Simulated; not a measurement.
# Magnetic state of AlFe from several starts, part 2 of 2

Wanted: the moments of AlFe and the energy of each order that was tried.

Plane-wave spin-polarised DFT; first run at PBEsol; each input names its own settings.

So far, largest site moment (μB): step 2 (run 1 (ferro +)) 0.754.

### 4. Order 3, typed as antiferro q=(0,0,1/2) +−

Level of this step: PBEsol; plane-wave spin-polarised DFT, collinear, PAW, self-consistent single point; PAW set soft_1.

A self-consistent run from these starting moments shows which magnetic state they lead to.

The cell is doubled to 4 atoms to hold this order.

This run holds the same structure in another cell (a 5.820 → 2.910 Å, b 4.115 → 2.910 Å, c 4.115 → 5.820 Å, α 60.0 → 90.0°, β 45.0 → 90.0°, γ 45.0 → 90.0°).

The input, input.yaml:

```yaml
crystal:
  lattice:
    - [2.91, 0.0, 0.0]
    - [0.0, 2.91, 0.0]
    - [0.0, 0.0, 5.82]
  atoms:
    - { symbol: Al, position: [0.0, 0.0, 0.0] }
    - { symbol: Al, position: [0.0, 0.0, 0.5] }
    - { symbol: Fe, position: [0.5, 0.5, 0.25], spin: 2.8 }
    - { symbol: Fe, position: [0.5, 0.5, 0.75], spin: -2.8 }
magnetization:
  spin_polarized: true
kpoints:
  mp_grid: { grid: [14, 14, 7] }
hamiltonian:
  xc: pbesol
  pseudopotentials: { kind: paw, paw: { folder: soft_1 }, xc_functional: pbe }
scf:
  occupations: { method: fermi_dirac, width: 0.1 }
  lower_state_search: "off"
checkpoint:
  write: ground.run
  compress: false
  write_wavefunctions: false
  write_every: 100000
```

Command:

```sh
$ dft run input.yaml --threads 4 --pin off --max-ram 8192MiB --backend cpu --events-out ev --progress --plain --runs-dir out
```

Numbers of over 12 decimals in the logs are rounded to 6 here.

What it wrote:

```text
[...]
Crystal: 4 atoms, lattice volume = 49.284 Å³
Basis set: ecut = 420 eV, 943 PW (Γ)
Bands: 27, of which v1, the nominal top of the filled ones, is band 19 counted from 1 (18 counted from 0)
Symmetry: 16 space group operations
[...]
k-points: 144 of 1372
[...]
Starting moments: Σ|m| = 5.6 μB on 2 of 4 sites
[...]
Absolute magnetization: 1.6442 μB (∫|ρ↑−ρ↓|, with the PAW one-centre terms)
[...]
Per-site moments (μB) at R_I (Å): [(-6.288862509930411e-18, 1.039555), (2.192270753505443e-18, 1.039555), (0.754733, 1.039555), (-0.754733, 1.039555)]
Free energy (F): -9948.127836 eV
[...]
Internal energy: -9947.961529 eV  (E = F + TS)
E sigma→0 (E₀):  -9948.044682 eV
Entropy (-TS):   -0.166308 eV (-41.577 meV/atom)
Fermi energy:    13.308141 eV
[...]
[key lines of the parts left out:]
SCF converged after 23 iterations
Magnetization: 0.0000 μB (19.0000 up, 19.0000 down)
```

The job ended after 5.7 s (4 threads of Arm Neoverse V1, shared host; peak memory 0.48 GiB; 21 s of CPU time).

Site moment by atom:

| atom | site moment (μB) |
| --- | --- |
| Al1 | 0.000 |
| Al2 | 0.000 |
| Fe3 | 0.755 |
| Fe4 | -0.755 |

The run ends antiferromagnetic, with moments up to 0.755 μB, 6.06 meV an atom above the first run in free energy.

### 5. Start 4: antiferro q=(0,1/2,1/2) +−

The density is converged from the given moments; the state reached depends on that start.

This order needs a doubled cell of 4 atoms.

This run holds the same structure in another cell (b 2.910 → 5.820 Å, c 5.820 → 4.115 Å, α 90.0 → 45.0°).

input.yaml, the sections that differ from step 4:

```yaml
crystal:
  lattice:
    - [2.91, 0.0, 0.0]
    - [0.0, 5.82, 0.0]
    - [0.0, 2.91, 2.91]
  atoms:
    - { symbol: Al, position: [0.0, 0.0, 0.0] }
    - { symbol: Al, position: [0.0, 0.5, 0.0] }
    - { symbol: Fe, position: [0.5, 0.0, 0.5], spin: 2.8 }
    - { symbol: Fe, position: [0.5, 0.5, 0.5], spin: -2.8 }
kpoints:
  mp_grid: { grid: [14, 7, 14] }
# magnetization, hamiltonian, scf, checkpoint: as in step 4
```

What it wrote:

```text
[...]
Crystal: 4 atoms, lattice volume = 49.284 Å³
Basis set: ecut = 420 eV, 961 PW (Γ)
Bands: 27, of which v1, the nominal top of the filled ones, is band 19 counted from 1 (18 counted from 0)
Symmetry: 16 space group operations
[...]
k-points: 160 of 1372
[...]
Starting moments: Σ|m| = 5.6 μB on 2 of 4 sites
[...]
Absolute magnetization: 1.8331 μB (∫|ρ↑−ρ↓|, with the PAW one-centre terms)
[...]
Per-site moments (μB) at R_I (Å): [(-5.55918046497042e-17, 1.039555), (5.55918046497042e-17, 1.039555), (0.842651, 1.039555), (-0.842651, 1.039555)]
Free energy (F): -9948.121164 eV
[...]
Internal energy: -9947.948895 eV  (E = F + TS)
E sigma→0 (E₀):  -9948.035029 eV
Entropy (-TS):   -0.172270 eV (-43.067 meV/atom)
Fermi energy:    13.311115 eV
[...]
[key lines of the parts left out:]
SCF converged after 23 iterations
Magnetization: 0.0000 μB (19.0000 up, 19.0000 down)
```

Elapsed: 7 s, on 4 threads; peak memory 0.51 GiB.

The run ends antiferromagnetic, with moments up to 0.843 μB, 7.73 meV an atom above the first run in free energy.

### 6. The states side by side

Lowest of the starts tried; no proof of the ground state; «order kept» is no where a typed moment turned over or fell under 0.15 μB. Ranking, by row:

| typed order | final state | order kept | energy over the lowest (meV an atom) | energy (meV a magnetic atom) | largest moment (μB) | net moment (μB a cell) | atoms |
| --- | --- | --- | --- | --- | --- | --- | --- |
| ferro + | ferromagnetic | yes | 0 | 0 | 0.754 | 0.717 | 2 |
| antiferro q=(0,0,1/2) +- | antiferromagnetic | yes | 6.063 | 12.13 | 0.755 | 0 | 4 |
| antiferro q=(0,1/2,1/2) +- | antiferromagnetic | yes | 7.731 | 15.46 | 0.843 | 0 | 4 |
| antiferro q=(1/2,1/2,1/2) +- | non-magnetic | no | 13.54 | 27.07 | 0 | 0 | 4 |

### 7. Do the couplings give these energies?

Couplings from a run on the lowest state (constrained moments), the nearest shells, then any above a tenth of the largest J:

| pair | distance (Å) | mean J (meV) | range within the shell (meV) |
| --- | --- | --- | --- |
| Fe–Fe | 2.91 | 2.47 | 0 |
| Fe–Fe | 4.12 | -0.209 | 0 |
| Fe–Fe | 5.04 | 0.491 | 0 |
| Fe–Fe | 5.82 | -0.515 | 0 |
| Fe–Fe | 6.51 | -0.0465 | 0 |
| Fe–Fe | 7.13 | 0.0400 | 0 |
| Fe–Fe | 8.23 | 0.0875 | 0 |
| Fe–Fe | 8.73 | -0.0846 | 0.14 |

With E = −Σ J e·e over ordered pairs, summed pair by pair out to 11.64 Å, the orders cost (meV a magnetic atom):

| typed order | self-consistent | from the couplings |
| --- | --- | --- |
| ferro + | 0.0 | 0.0 |
| antiferro q=(0,0,1/2) +- | 12.1 | 15.1 |
| antiferro q=(0,1/2,1/2) +- | 15.5 | 14.0 |

### 8. What came out

```
lowest state found                : ferromagnetic (typed ferro +)
largest site moment in that state : 0.754 μB
net moment a cell in that state   : 0.72 μB
next state                        : antiferromagnetic, 12.1 meV a magnetic atom higher
```

In words: Of the runs that finished, the ferromagnetic state from the start «ferro +» lies lowest, with moments up to 0.754 μB, 12 meV a magnetic atom below the next, an antiferromagnetic state. 1 of 4 starts lost or turned typed moments, so their energies belong to the state reached, not the one typed. The couplings rank the orders otherwise than the self-consistent runs; why was not tested. These are free energies at a smearing of 0.1 eV; extrapolated to zero width the step to the next state is 15.0 meV a magnetic atom.

To bear in mind: Only free energies at a smearing of 0.1 eV are compared; with states at the Fermi level the differences shift at zero width. Only 4 distinct end states were reached, which is no proof of the ground state: further patterns and wavevectors are not in the ranking. The cell is a database entry; whether it is the phase that this substance takes at low temperature was not checked, so the results belong to this structure alone. The program's own search for lower states was off in the run that this rests on.

[Logs and program files are shortened in this print: banners, set-up blocks, solver, clock and traceback lines can be left out without a mark of their own.]

[Logs are printed without paths, hosts, clocks, repeated set-up lines and the standing remarks that a program may print on its own settings, such as how far it seeks lower states.]

[Hosts, paths, dates, database ids (printed as entryN), source tags and the programs' standing remarks are cut or masked in the printed files.]

[Where a cell is said to come from a database of computed structures, the database is the Materials Project.]
